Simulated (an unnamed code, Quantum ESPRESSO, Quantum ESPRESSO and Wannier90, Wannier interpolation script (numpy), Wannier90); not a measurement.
## Pb: intrinsic spin Hall effect

Aim: the intrinsic spin Hall conductivity of Pb and its change with filling.

Calculated with Quantum ESPRESSO and Wannier90; PBEsol, plane waves, spinors with spin–orbit coupling; Wannier interpolation.

## Step 1: The structure

It takes space group Fm-3m (No. 225, cubic). Conventional cell: a = 4.950 Å, b = 4.950 Å, c = 4.950 Å, α = 90.00°, β = 90.00°, γ = 90.00°. Nearest to Pb lie 12 Pb at 3.50 Å.

The cell is taken from the Crystallography Open Database. 

## Step 2: Self-consistent run

A spin Hall current needs spin–orbit coupling here, so the states are spinors from the start. The run fixes the density and the energy scale for the windows of the Wannier step.

The input, scf.in:

```
&control
  calculation = 'scf', prefix = 'w', outdir = './tmp', pseudo_dir = './pseudo'
/
&system
  ibrav = 0, nat = 1, ntyp = 1
  ecutwfc = 58
  occupations = 'smearing', smearing = 'fd', degauss = 0.003675
  nbnd = 21
  noncolin = .true., lspinorb = .true.
/
&electrons
  conv_thr = 1e-09, mixing_beta = 0.7, mixing_mode = 'plain', electron_maxstep = 100
/
CELL_PARAMETERS angstrom
 0.00000000 2.47502000 2.47502000
 2.47502000 0.00000000 2.47502000
 2.47502000 2.47502000 0.00000000
ATOMIC_SPECIES
 Pb 1.0 Pb.upf
ATOMIC_POSITIONS crystal
 Pb 0.00000000 0.00000000 0.00000000
K_POINTS automatic
 7 7 7 0 0 0
```

Launch:

```console
$ OMP_NUM_THREADS=1 mpirun -n 2 pw.x -nk 2 -in scf.in > scf.out
```

Log:

```text
[excerpt: banner, timings and solver notes left out]
Program PWSCF v.7.5 starts
     bravais-lattice index     =            0
     lattice parameter (alat)  =       6.6144  a.u.
     unit-cell volume          =     204.6269 (a.u.)^3
     number of atoms/cell      =            1
     number of atomic types    =            1
     number of electrons       =        14.00
     number of Kohn-Sham states=           21
     kinetic-energy cutoff     =      58.0000  Ry
     charge density cutoff     =     232.0000  Ry
     scf convergence threshold =      1.0E-09
     mixing beta               =       0.7000
     number of iterations used =            8  plain     mixing
     Exchange-correlation= PBESOL
                           (   1   4  10   8   0   0   0)
     Non magnetic calculation with spin-orbit
     celldm(1)=   6.614432  celldm(2)=   0.000000  celldm(3)=   0.000000
     celldm(4)=   0.000000  celldm(5)=   0.000000  celldm(6)=   0.000000
     crystal axes: (cart. coord. in units of alat)
               a(1) = (   0.000000   0.707107   0.707107 )
               a(2) = (   0.707107   0.000000   0.707107 )
               a(3) = (   0.707107   0.707107   0.000000 )
     reciprocal axes: (cart. coord. in units 2 pi/alat)
               b(1) = ( -0.707107  0.707107  0.707107 )
               b(2) = (  0.707107 -0.707107  0.707107 )
               b(3) = (  0.707107  0.707107 -0.707107 )
     PseudoPot. # 1 for Pb read from file:
     ./pseudo/Pb.upf
     Pseudo is Norm-conserving + core correction, Zval = 14.0
     Generated using ONCVPSP code by D. R. Hamann
     atomic species   valence    mass     pseudopotential
     Pb               14.00     1.00000     Pb( 1.00)
     48 Sym. Ops., with inversion, found
   Cartesian axes
     site n.     atom                  positions (alat units)
         1        Pb     tau(   1) = (   0.0000000   0.0000000   0.0000000  )
     number of k points=    20  Fermi-Dirac smearing, width (Ry)=  0.0037
                       cart. coord. in units 2pi/alat
        k(    1) = (   0.0000000   0.0000000   0.0000000), wk =   0.0029155
        k(    2) = (   0.1010153   0.1010153  -0.1010153), wk =   0.0233236
        k(    3) = (   0.2020305   0.2020305  -0.2020305), wk =   0.0233236
        k(    4) = (   0.3030458   0.3030458  -0.3030458), wk =   0.0233236
        k(    5) = (   0.2020305  -0.0000000   0.0000000), wk =   0.0174927
        k(    6) = (   0.3030458   0.1010153  -0.1010153), wk =   0.0699708
        k(    7) = (   0.4040610   0.2020305  -0.2020305), wk =   0.0699708
        k(    8) = (  -0.2020305  -0.4040610   0.4040610), wk =   0.0699708
[... cut ...]
    -4.2853  -4.2853   3.9068   3.9068   8.6294   8.6294  12.8060  12.8060
    14.0757  14.0757  16.8101  16.8101  18.0192
          k =-0.0000-0.6061 0.6061 (  1530 PWs)   bands (ev):
    -7.0771  -7.0771  -7.0315  -7.0315  -4.5703  -4.5703  -4.5100  -4.5100
    -4.2983  -4.2983   4.6237   4.6237   8.0706   8.0706  11.4164  11.4164
    13.6822  13.6822  17.3167  17.3167  19.8204
          k = 0.4041 0.2020 0.0000 (  1541 PWs)   bands (ev):
    -7.0849  -7.0849  -7.0485  -7.0485  -4.5671  -4.5671  -4.5029  -4.5029
    -4.4012  -4.4012   2.0824   2.0824  10.7217  10.7217  12.8734  12.8734
    15.4967  15.4967  20.2627  20.2627  21.2509
          k =-0.2020-0.4041 0.6061 (  1527 PWs)   bands (ev):
    -7.0751  -7.0751  -7.0351  -7.0351  -4.5679  -4.5679  -4.4684  -4.4684
    -4.3955  -4.3955   3.5781   3.5781   8.5268   8.5268  11.9083  11.9083
    14.2532  14.2532  20.2856  20.2856  22.5219
          k =-0.1010-0.5051 0.7071 (  1541 PWs)   bands (ev):
    -7.0720  -7.0720  -7.0348  -7.0348  -4.5701  -4.5701  -4.4941  -4.4941
    -4.3345  -4.3345   4.1435   4.1435   8.8402   8.8402  11.5382  11.5382
    12.6367  12.6367  19.4084  19.4084  20.5028
          k = 0.0000-0.4041 0.6061 (  1541 PWs)   bands (ev):
    -7.0636  -7.0636  -7.0347  -7.0347  -4.5648  -4.5648  -4.4627  -4.4627
    -4.3780  -4.3780   4.5254   4.5254   8.9657   8.9657  10.0809  10.0809
    12.7221  12.7221  20.2811  20.2811  23.8045
     the Fermi energy is    11.0589 ev
!    total energy              =    -140.25395620 Ry
     estimated scf accuracy    <          8.8E-11 Ry
     smearing contrib. (-TS)   =      -0.00020798 Ry
     internal energy E=F+TS    =    -140.25374822 Ry
     The total energy is F=E-TS. E is the sum of the following terms:
     one-electron contribution =     -29.93439922 Ry
     hartree contribution      =      25.15116157 Ry
     xc contribution           =     -39.40339048 Ry
     ewald contribution        =     -96.06712009 Ry
     convergence has been achieved in   6 iterations
     XML data file, charge density, pseudopotentials, collected wavefunctions
     Called by init_run:
     Called by electrons:
     Called by c_bands:
     Called by *egterg:
     Called by h_psi:
                                        0.00s GPU  (     360 calls)
     General routines
     Parallel routines
=------------------------------------------------------------------------------=
   JOB DONE.
=------------------------------------------------------------------------------=
=------------------------------------------------------------------------------=
   JOB DONE.
=------------------------------------------------------------------------------=
```

Run time: 9.2 s. Hardware: 2 MPI ranks of Arm Neoverse V2, shared host.

Numbers from this step:

```
Fermi energy : 11.06 eV
```

The run, held to time reversal, converged; its Fermi energy lies at 11.06 eV on this program's zero.

## Step 3: States along a path

A path that lies mostly off the mesh serves as the test of the interpolation.

The input, bands.in:

```
&control
  calculation = 'bands', prefix = 'w', outdir = './tmp', pseudo_dir = './pseudo', verbosity = 'low'
/
&system
  ibrav = 0, nat = 1, ntyp = 1
  ecutwfc = 58
  occupations = 'smearing', smearing = 'fd', degauss = 0.003675
  nbnd = 21
  noncolin = .true., lspinorb = .true.
/
&electrons
  conv_thr = 1e-09, mixing_beta = 0.7, mixing_mode = 'plain', electron_maxstep = 100, diago_full_acc = .true.
/
CELL_PARAMETERS angstrom
 0.00000000 2.47502000 2.47502000
 2.47502000 0.00000000 2.47502000
 2.47502000 2.47502000 0.00000000
ATOMIC_SPECIES
 Pb 1.0 Pb.upf
ATOMIC_POSITIONS crystal
 Pb 0.00000000 0.00000000 0.00000000
K_POINTS crystal_b
6
 0.00000000 0.00000000 0.00000000 10
 0.50000000 0.00000000 0.50000000 10
 0.62500000 0.25000000 0.62500000 10
 0.37500000 0.37500000 0.75000000 10
 0.00000000 0.00000000 0.00000000 10
 0.50000000 0.50000000 0.50000000 10
```

Launch:

```console
$ OMP_NUM_THREADS=1 mpirun -n 2 pw.x -nk 2 -in bands.in > bands.out
```

Log:

```text
[excerpt: banner, timings and solver notes left out]
[banner, memory and clock lines left out]
     bravais-lattice index     =            0
     lattice parameter (alat)  =       6.6144  a.u.
     unit-cell volume          =     204.6269 (a.u.)^3
     number of atoms/cell      =            1
     number of atomic types    =            1
     number of electrons       =        14.00
     number of Kohn-Sham states=           21
     kinetic-energy cutoff     =      58.0000  Ry
     charge density cutoff     =     232.0000  Ry
     Exchange-correlation= PBESOL
[...]
-7.0965  -7.0965  -7.0360  -7.0360  -4.6022  -4.6022  -4.4925  -4.4925
    -4.3641  -4.3641   2.9576   2.9576   7.2257   7.2257  15.7706  15.7706
    17.7069  17.7069  20.5339  20.5339  21.0253
          k = 0.3536 0.3536 0.3536 (  1502 PWs)   bands (ev):
    -7.0963  -7.0963  -7.0344  -7.0344  -4.6044  -4.6044  -4.4898  -4.4898
    -4.3601  -4.3601   3.1883   3.1883   6.8962   6.8962  15.7338  15.7338
    17.6725  17.6725  20.7252  20.7252  20.7601
     XML data file, pseudopotentials, collected wavefunctions
                                        0.00s GPU  (     830 calls)
                                        0.00s GPU  (     830 calls)
```

Run time: 20 s. Hardware: 2 MPI ranks; 40 s of CPU time.

## Step 4: Non-self-consistent run

This interface needs every point of a uniform mesh, without symmetry, and many empty states for the outer window.

The input, nscf.in:

```
&control
  calculation = 'nscf', prefix = 'w', outdir = './tmp', pseudo_dir = './pseudo', verbosity = 'low'
/
&system
  ibrav = 0, nat = 1, ntyp = 1
  ecutwfc = 58
  occupations = 'smearing', smearing = 'fd', degauss = 0.003675
  nbnd = 24
  noncolin = .true., lspinorb = .true.
  nosym = .true., noinv = .true.
/
&electrons
  conv_thr = 1e-09, mixing_beta = 0.7, mixing_mode = 'plain', electron_maxstep = 100, diago_full_acc = .true.
/
CELL_PARAMETERS angstrom
 0.00000000 2.47502000 2.47502000
 2.47502000 0.00000000 2.47502000
 2.47502000 2.47502000 0.00000000
ATOMIC_SPECIES
 Pb 1.0 Pb.upf
ATOMIC_POSITIONS crystal
 Pb 0.00000000 0.00000000 0.00000000
K_POINTS crystal
125
 0.0000000000 0.0000000000 0.0000000000 0.00800000
 0.0000000000 0.0000000000 0.2000000000 0.00800000
 0.0000000000 0.0000000000 0.4000000000 0.00800000
 ... (the rest of the uniform mesh)
```

Launch:

```console
$ OMP_NUM_THREADS=1 mpirun -n 2 pw.x -nk 2 -in nscf.in > nscf.out
```

Log:

```text
[excerpt: banner, timings and solver notes left out]
[banner, memory and clock lines left out]
     bravais-lattice index     =            0
     lattice parameter (alat)  =       6.6144  a.u.
     unit-cell volume          =     204.6269 (a.u.)^3
     number of atoms/cell      =            1
     number of atomic types    =            1
     number of electrons       =        14.00
     number of Kohn-Sham states=           24
     kinetic-energy cutoff     =      58.0000  Ry
     charge density cutoff     =     232.0000  Ry
[...]
Dense  grid:    12051 G-vectors     FFT dimensions: (  36,  36,  36)
     The potential is recalculated from file :
     ./tmp/w.save/charge-density
     Starting wfcs are   18 randomized atomic wfcs +    6 random wfcs
     Band Structure Calculation
     End of band structure calculation
     Number of k-points >= 100: set verbosity='high' to print the bands.
     the Fermi energy is    10.9436 ev
     (compare with:    11.0589 eV, computed in scf)
     XML data file, pseudopotentials, collected wavefunctions
                                        0.00s GPU  (    3166 calls)
                                        0.00s GPU  (    3166 calls)
```

Elapsed: 65 s, on 2 MPI ranks; 2.2 min of CPU time.

## Step 5: The interface to Wannier90

Overlaps between neighbouring points give spreads and the position operator; the spin matrices serve the spin current.

The input, pw2wan.in:

```
&inputpp
  outdir = './tmp', prefix = 'w', seedname = 'w'
  write_mmn = .true., write_amn = .true., write_spn = .true., spn_formatted = .true.
/
```

Launch:

```console
$ OMP_NUM_THREADS=1 mpirun -n 2 pw2wannier90.x -in pw2wan.in > pw2wannier90.out
```

Log:

```text
[excerpt: banner, timings and solver notes left out]
[banner, memory and clock lines left out]
     Reading nscf_save data
     ./tmp/w.save/
     IMPORTANT: XC functional enforced from input :
     Exchange-correlation= PBESOL
                           (   1   4  10   8   0   0   0)
     Any further DFT definition will be discarded
     Please, verify this is what you really want
     Reading collected, re-writing distributed wavefunctions
      Spin CASE ( non-collinear )
  Wannier mode is: standalone
  -----------------
  *** Reading nnkp
  -----------------
[...]
0.000000    0.000000    0.000000  1  1  1    1.000000
[... cut ...]
  *** Compute  A projections
  Number of local k points =      125
  AMN calculated
  ---------------
  *** Compute  M
  ---------------
  Number of local k points =      125
  MMN calculated
  ------------------
  *** Compute  Spin
  ------------------
  Number of local k points =      125
  SPIN calculated
  *** Orbital terms are not computed
  *** SHC terms are not computed
  ----------------
  *** Write bands
  ----------------
  *** Plot info is not printed
  *** Parity info is not printed
  ------------
  *** Stop pp
  ------------
     Internal routines:
     Internal routines:
```

Wall time 12 s (2 MPI ranks).

## Step 6: Wannier90

The subspace is chosen for smoothness across the zone with the frozen states kept; with no localisation steps the functions are the projections of the trial orbitals on that subspace.

The input, w.win:

```
num_wann = 8
num_bands = 14
exclude_bands = 1-10
dis_win_max = 22.48
dis_froz_max = 12.8
dis_num_iter = 100
dis_conv_tol = 1e-7
dis_mix_ratio = 0.8
num_iter = 0
conv_tol = 1e-6
conv_window = 4
num_print_cycles = 50
guiding_centres = true
spinors = true
spn_formatted = true
write_u_matrices = true
begin projections
f=0.000000,0.000000,0.000000:s;p
end projections
begin unit_cell_cart
ang
 0.00000000 2.47502000 2.47502000
 2.47502000 0.00000000 2.47502000
 2.47502000 2.47502000 0.00000000
end unit_cell_cart
begin atoms_frac
Pb 0.00000000 0.00000000 0.00000000
end atoms_frac
mp_grid = 5 5 5
begin kpoints
 0.0000000000 0.0000000000 0.0000000000
 0.0000000000 0.0000000000 0.2000000000
 0.0000000000 0.0000000000 0.4000000000
 ... (the rest of the uniform mesh)
end kpoints
```

Launch:

```console
$ OMP_NUM_THREADS=1 mpirun -n 2 wannier90.x w > wannier90.out
```

Log:

```text
[excerpt: banners, tables of k-points and intermediate centres left out]
                                    SYSTEM
                                    ------
                              Lattice Vectors (Ang)
                    a_1     0.000000   2.475020   2.475020
                    a_2     2.475020   0.000000   2.475020
                    a_3     2.475020   2.475020   0.000000
                   Unit Cell Volume:      30.32258  (Ang^3)
                        Reciprocal-Space Vectors (Ang^-1)
                    b_1    -1.269320   1.269320   1.269320
                    b_2     1.269320  -1.269320   1.269320
                    b_3     1.269320   1.269320  -1.269320
 *----------------------------------------------------------------------------*
 |   Site       Fractional Coordinate          Cartesian Coordinate (Ang)     |
 +----------------------------------------------------------------------------+
 | pb   1   0.00000   0.00000   0.00000   |    0.00000   0.00000   0.00000    |
 *----------------------------------------------------------------------------*
                                ------------
                                K-POINT GRID
                                ------------
             Grid size =  5 x  5 x  5      Total points =  125
 *---------------------------------- MAIN ------------------------------------*
 |  Number of Wannier Functions               :                 8             |
 |  Number of Objective Wannier Functions     :                 8             |
 |  Number of input Bloch states              :                14             |
 |  Output verbosity (1=low, 5=high)          :                 1             |
[... cut ...]
   Number of target bands to extract:    8
                   Unitarised projection of Wannier functions
                   ------------------------------------------
   A_mn = <psi_m|g_n> --> S = A.A^+ --> U = S^-1/2.A
   In dis_project... done
   Using an inner window (linner = T)
   In dis_proj_froz... done
                   Extraction of optimally-connected subspace
                   ------------------------------------------
 +---------------------------------------------------------------------+<-- DIS
 |  Iter     Omega_I(i-1)      Omega_I(i)      Delta (frac.)   |<-- DIS
 +---------------------------------------------------------------------+<-- DIS
[... further iterations ...]
             <<<      Delta < 1.000E-07  over  3 iterations     >>>
             <<< Disentanglement convergence criteria satisfied >>>
        Final Omega_I    13.36797446 (Ang^2)
 +----------------------------------------------------------------------------+
 Writing checkpoint file w.chk... done
 *------------------------------- WANNIERISE ---------------------------------*
[... further iterations ...]
 | Iter  Delta Spread     RMS Gradient      Spread (Ang^2)  |<-- CONV
 +--------------------------------------------------------------------+<-- CONV
 Initial State
      0     0.198E+02     0.0000000000       19.7880109736  <-- CONV
 Final State
  WF centre and spread    1  ( -0.000000,  0.000000, -0.000000 )     1.64245399
  WF centre and spread    2  (  0.000000, -0.000000, -0.000000 )     1.64245399
  WF centre and spread    3  (  0.000000, -0.000000,  0.000000 )     2.75054906
  WF centre and spread    4  (  0.000000,  0.000000, -0.000000 )     2.75054906
  WF centre and spread    5  ( -0.000000, -0.000000,  0.000000 )     2.75050122
  WF centre and spread    6  ( -0.000000,  0.000000,  0.000000 )     2.75050122
  WF centre and spread    7  ( -0.000000, -0.000000, -0.000000 )     2.75050122
  WF centre and spread    8  ( -0.000000,  0.000000, -0.000000 )     2.75050122
  Sum of centres and spreads ( -0.000000,  0.000000,  0.000000 )    19.78801097
         Spreads (Ang^2)       Omega I      =    13.367974458
        ================       Omega D      =     0.003468261
                               Omega OD     =     6.416568254
    Final Spread (Ang^2)       Omega Total  =    19.788010974
 Writing checkpoint file w.chk... done
 *---------------------------------------------------------------------------*
 |                               PLOTTING                                    |
 *---------------------------------------------------------------------------*
 All done: wannier90 exiting
```

Hardware: 2 MPI ranks.

Numbers from this step:

```yaml
gauge_invariant_spread: 13.37 Å²
diagonal_spread: 0.003468 Å²
off_diagonal_spread: 6.417 Å²
total_spread: 19.79 Å²
```

(Part 1 of 2 ends here.)

[Logs and program files are shortened in this print: banners, set-up blocks, solver, clock and traceback lines can be left out without a mark of their own.]

[Logs are printed without paths, hosts, clocks, repeated set-up lines and the standing remarks that a program may print on its own settings, such as how far it seeks lower states.]

[Hosts, paths, dates, database ids (printed as entryN), source tags and the programs' standing remarks are cut or masked in the printed files.]

[Where a cell is said to come from a database of computed structures, the database is the Materials Project.]

[Lattice constants of own cells that a recipe calls measured were typed without a cited source.]
